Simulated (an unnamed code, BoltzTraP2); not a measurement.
# GaP: band edges, effective masses and transport, part 4 of 4

Wanted: the gap, valleys, effective masses and constant-relaxation-time transport of GaP.

unnamed code; DFT LDA, scalar-relativistic, plane waves, PAW.

So far, gap on the ground-state mesh (eV): step 2 (a first look on a coarse mesh) 1.19; step 3 (relaxing cell and atoms, k-mesh 9×9×4, smearing width 0.02 eV) 1.29; step 8 (k-mesh 9×9×4, smearing width 0.01 eV, other band count) 1.29. Also hole density-of-states mass at 300 K (m_e): step 9 (Boltzmann transport at constant relaxation time) 0.979.

### 10. The same bands in BoltzTraP2

BoltzTraP2 reads the same dense bands, as an independent check.

This step: DFT LDA, scalar-relativistic, plane waves, PAW; rigid bands, constant relaxation time (BoltzTraP2 26.3.1).

Command:

```
> btp2 -vv -n 2 interpolate -m 5 -e -0.1 -E 0.1 boltztrap.boltztrap
> btp2 -vv -n 2 integrate interpolation.bt2 250:800:250
```

Numbers of over 12 decimals in the logs are rounded to 6 here.

Output:

```text
[... loader messages cut ...]
INFO    │ successfully loaded a VASP calculation
INFO    │ Fermi energy: 0.294647
INFO    │ Number of independent second-order linear response tensors: 2
INFO    │ Nvalence (before BANDANA) = 36.0
INFO    │ BANDANA output
INFO    │ 13 0.014564 0.223709 True
INFO    │ 14 0.088740 0.243605 True
INFO    │ 15 0.116564 0.263620 True
INFO    │ 16 0.149390 0.271018 True
INFO    │ 17 0.156180 0.271018 True
INFO    │ 18 0.318273 0.389749 True
INFO    │ 19 0.327581 0.456102 True
INFO    │ 20 0.376557 0.456102 True
INFO    │ 21 0.376557 0.517277 True
INFO    │ Nvalence (after BANDANA chops off low and high lying bands) = 10.0
INFO    │ there are 222 irreducible k points in the input
INFO    │ 1110 irreducible k points have been requested
INFO    │ 24 unique rotations
INFO    │ 26640 total k points in the sphere
INFO    │ 1354 irreducible k points have been generated
INFO    │ the interpolation took 0.211 s
INFO    │ about to save the results to <dir>
INFO    │ saving the results took 0.0624 s
INFO    │ successfully loaded a BT2 calculation
INFO    │ Fermi energy: 0.294647
INFO    │ sucessfully loaded interpolation.bt2
INFO    │ rebuilding the bands took 0.367 s
INFO    │ computing the DOS took 0.258 s
INFO    │ smoothing the DOS took 0.000637 s
INFO    │ Temperatures: [250. 500. 750.]
INFO    │ Fermi level from DFT: 0.294647
INFO    │ Refined Fermi level: 0.294706
INFO    │ Intrinsic chemical potential for each T: [0.29470584 0.29470584 0.29470584]
INFO    │ Chemical potentials: [0.03700754 0.03740308 0.03779863 ... 0.49307223 0.49346778 0.49386332]
INFO    │ computing the FD moments took 0.412 s
INFO    │ trace output file: interpolation.trace
INFO    │ conductivity/seebeck output file: interpolation.condtens
INFO    │ Hall coefficient output file: interpolation.halltens
INFO    │ JSON output file: interpolation.btj
```

Wall time 4.7 s (2 threads of Arm Neoverse V2, shared host); peak memory 0.45 GiB; 5.1 s of CPU time.

Resolved: 1.6 or more steps of the interpolation mesh to the thermal or Fermi wavevector, and some 400 points in the thermal shell; interpolated between the rows of .condtens and .halltens to the stated doping; y agrees with x. Transport, by row:

```
T (K)  doping (cm^-3, + holes)  mu - E_VBM (eV)  S x (uV/K)  S z (uV/K)  sigma/tau x (1/(Ω m s))  sigma/tau z (1/(Ω m s))  kappa_e/tau x (W/(m K s))  kappa_e/tau z (W/(m K s))  R_H xyz, B along z (cm³/C)  resolved by the mesh
  250                 -1.00e21            1.446       -71.5       -38.1                  9.58e19                  7.32e19                    5.35e14                    3.89e14                    -0.00341                    no
  250                 -3.00e20            1.367      -124.8       -89.1                  2.88e19                  3.21e19                    1.59e14                    1.57e14                      -0.012                    no
  250                 -1.00e20            1.324      -192.7      -167.1                  1.00e19                  1.31e19                    5.22e13                    5.04e13                     -0.0419                    no
  250                 -3.00e19            1.291      -288.7      -267.5                  3.06e18                  4.13e18                    1.47e13                    1.49e13                      -0.151                    no
  250                 -1.00e19            1.265      -382.9      -361.4                  1.01e18                  1.39e18                    4.72e12                    4.94e12                      -0.468                    no
  250                 -1.00e18            1.214      -581.5      -559.5                  1.01e17                  1.39e17                    4.61e11                    4.92e11                       -4.77                    no
  250                  1.00e18           0.0617       489.8       463.4                  4.86e16                  3.16e16                    1.81e11                    1.48e11                        12.3                    no
  250                  1.00e19           0.0082       288.1       269.4                  5.13e17                  3.16e17                    1.90e12                    1.50e12                        1.22                    no
  250                  3.00e19          -0.0235         187       183.3                  1.65e18                  9.39e17                    6.34e12                    4.62e12                       0.401                    no
  250                  1.00e20          -0.0751        90.3       102.9                  5.04e18                  3.03e18                    2.95e13                    1.69e13                       0.117                    no
  250                  3.00e20          -0.1622        47.8        65.6                  1.45e19                  9.27e18                    8.36e13                    5.70e13                      0.0303                    no
  250                  1.00e21          -0.3318        34.6        24.7                  4.17e19                  3.56e19                    2.45e14                    2.12e14                     0.00772                   yes
  500                 -1.00e21            1.437      -113.5       -76.7                  9.52e19                  6.63e19                    9.27e14                    6.15e14                    -0.00316                    no
  500                 -3.00e20            1.342      -198.9      -155.9                  2.88e19                  2.64e19                    2.76e14                    2.05e14                     -0.0116                    no
  500                 -1.00e20            1.282      -285.1      -242.4                  9.70e18                  9.80e18                    9.17e13                    6.98e13                     -0.0367                    no
  500                 -3.00e19            1.225      -385.6      -343.6                  2.92e18                  3.06e18                    2.74e13                    2.09e13                      -0.126                    no
  500                 -1.00e19            1.176      -479.3      -437.6                  9.76e17                  1.03e18                    9.11e12                    6.98e12                       -0.38                    no
  500                 -1.00e18            1.076      -677.3      -635.7                  9.76e16                  1.04e17                    9.07e11                    6.96e11                       -3.82                    no
  500                  1.00e18             0.17       555.4       563.3                  5.06e16                  3.11e16                    4.41e11                    3.30e11                        11.3                   yes
  500                  1.00e19           0.0683       357.3       366.8                  5.06e17                  3.11e17                    4.50e12                    3.34e12                        1.12                   yes
  500                  3.00e19           0.0154         264       276.1                  1.52e18                  9.31e17                    1.40e13                    1.02e13                       0.369                   yes
  500                  1.00e20          -0.0554       169.8       185.8                  4.92e18                  3.10e18                    4.95e13                    3.57e13                       0.105                    no
  500                  3.00e20          -0.1509       102.2       122.6                  1.39e19                  9.66e18                    1.53e14                    1.15e14                      0.0297                   yes
  500                  1.00e21          -0.3258        59.8        67.5                  4.14e19                  3.56e19                    4.90e14                    4.35e14                      0.0078                   yes
  750                 -1.00e21             1.42        -148      -110.9                  9.36e19                  6.03e19                    1.28e15                    8.01e14                    -0.00316                    no
  750                 -3.00e20            1.306      -242.5        -199                  2.84e19                  2.22e19                    3.73e14                    2.48e14                     -0.0111                   yes
  750                 -1.00e20            1.224      -333.6      -288.9                  9.53e18                  7.95e18                    1.24e14                    8.32e13                     -0.0342                   yes
  750                 -3.00e19            1.142        -436        -391                  2.87e18                  2.45e18                    3.70e13                    2.50e13                      -0.115                   yes
  750                 -1.00e19             1.07      -530.3      -485.2                  9.56e17                  8.23e17                    1.23e13                    8.34e12                      -0.347                   yes
  750                 -1.00e18           0.9205      -728.4      -683.3                  9.56e16                  8.26e16                    1.24e12                    8.36e11                       -3.48                   yes
  750                  1.00e18           0.2968       609.5       629.6                  4.84e16                  3.19e16                    6.94e11                    5.51e11                        10.3                   yes
  750                  1.00e19           0.1461         412       432.6                  4.83e17                  3.19e17                    6.86e12                    5.40e12                        1.03                   yes
  750                  3.00e19           0.0707       319.1       340.3                  1.44e18                  9.58e17                    2.08e13                    1.63e13                       0.338                   yes
  750                  1.00e20          -0.0218       221.8       244.5                  4.72e18                  3.22e18                    7.09e13                    5.54e13                      0.0972                   yes
  750                  3.00e20          -0.1314       145.2       167.9                  1.35e19                  9.99e18                    2.17e14                    1.72e14                      0.0292                   yes
  750                  1.00e21          -0.3158        86.3        99.8                  4.13e19                  3.61e19                    7.09e14                    6.24e14                     0.00789                   yes
```

### 11. A request that does not fit

In this try the input is made faulty on purpose, to show what that does.

An input tried on the way.

This step: DFT LDA, scalar-relativistic, plane waves, PAW (unnamed code).

File input.yaml:

```yaml
crystal:
  lattice:
    - [3.7989951328, -2.855e-07, 0.0]
    - [-1.8994973192, 3.2900264366, 0.0]
    - [0.0, 0.0, 6.2650723816]
  atoms:
    - { symbol: Ga, position: [0.6666666667, 0.3333333333, 0.5001076865] }
    - { symbol: Ga, position: [0.3333333333, 0.6666666667, 0.0001076865] }
    - { symbol: P, position: [0.6666666667, 0.3333333333, 0.8738923135] }
    - { symbol: P, position: [0.3333333333, 0.6666666667, 0.3738923135] }
kpoints:
  mp_grid: { grid: [10, 10, 4] }
hamiltonian:
  xc: lda
scf:
  occupations: { method: fixed }
output:
  forces: true
  stress: true
  eigenvalues: true
phonons:
  supercell: [2, 2, 2]
  carrier_mobility: { mesh: [33, 33, 33] }
```

Command:

```
> dft run input.yaml --threads 2 --pin off --max-ram 5120MiB --backend cpu --events-out ev --progress --plain --runs-dir out
```

Output:

```text
Error: invalid value for `phonons.carrier_mobility.mesh`: [33, 33, 33] has a division that is odd or under 6; the run checks its convergence on every second point of the mesh, which must leave 3 or more along each axis but a sheet's normal: use [34, 34, 34]
```

Wall time 0.09 s (2 threads); peak memory 0.096 GiB.

The input was rejected at the start.

The program's message: “Error: invalid value for `phonons.carrier_mobility.mesh`: [33, 33, 33] has a division that is odd or under 6; the run checks its convergence on every second point of the mesh, which must leave 3 or mo …”

The fault put into the input: an odd carrier mesh; the run halves it to check convergence, so it must be even.

### 12. Outcome

```
gap                                                      : 1.286 eV, direct
valence-band maximum                                     : Γ
conduction-band minimum                                  : Γ
electron masses (mₑ)                                     : 0.123, 0.123, 1.16
hole masses along [100], from the top branch down (mₑ)   : 0.909, 0.106
hole masses along [001], from the top branch down (mₑ)   : 0.868, 0.868
Seebeck coefficient at 300 K, n-type 1e19 cm⁻³ (x, y, z) : -405, -405, -383 µV/K
Seebeck coefficient at 300 K, p-type 1e19 cm⁻³ (x, y, z) : 293, 293, 291 µV/K
```

In words: GaP has a direct gap of 1.29 eV at this level, from Γ to Γ, with conductivity masses of 0.17 mₑ (from the curvature) for electrons and 0.63 mₑ (thermal average) for holes. The thermal electron mass at 300 K is 0.26 mₑ, far from the curvature value, so the band is not a simple parabola over kT or further valleys take part. The conduction valley is strongly anisotropic: its heaviest mass is 9.4 times its lightest. A second conduction valley lies only 0.043 eV higher, within a few kT at 300 K, so it holds a share of the electrons that grows with its mass, and the mass of the lowest valley alone does not describe them. The valence top is 2-fold degenerate, so holes have several branches whose masses depend on direction. At low doping and high temperature, carriers excited across this gap cut the Seebeck coefficient and raise the Lorenz number. Between 1e17 and 1e18 cm⁻³ the Seebeck coefficient of holes falls by 198 µV/K, the (k/e) ln 10 = 198 µV/K a decade of a non-degenerate gas. The Lorenz number goes from 1.83 there (1.86 for one parabolic band at constant τ) to 2.41 at 1e21 cm⁻³, near the degenerate limit of 2.44, in 1e-8 V²/K². The order of the valleys is fragile: by their volume potentials in LDA the M valley drops below the Γ valley at a volume change of about -1.1 %. Semilocal functionals usually give gaps that are too small, and light masses that are too light along with them. Spin–orbit coupling is left out, which can shift and split bands of the heavier elements.

[Launcher and loader lines and one remark on files are left out of these logs.]

[Logs are printed without paths, hosts, clocks, repeated set-up lines and the standing remarks that a program may print on its own settings, such as how far it seeks lower states.]

[Hosts, paths, dates, database ids (printed as entryN), source tags and the programs' standing remarks are cut or masked in the printed files.]
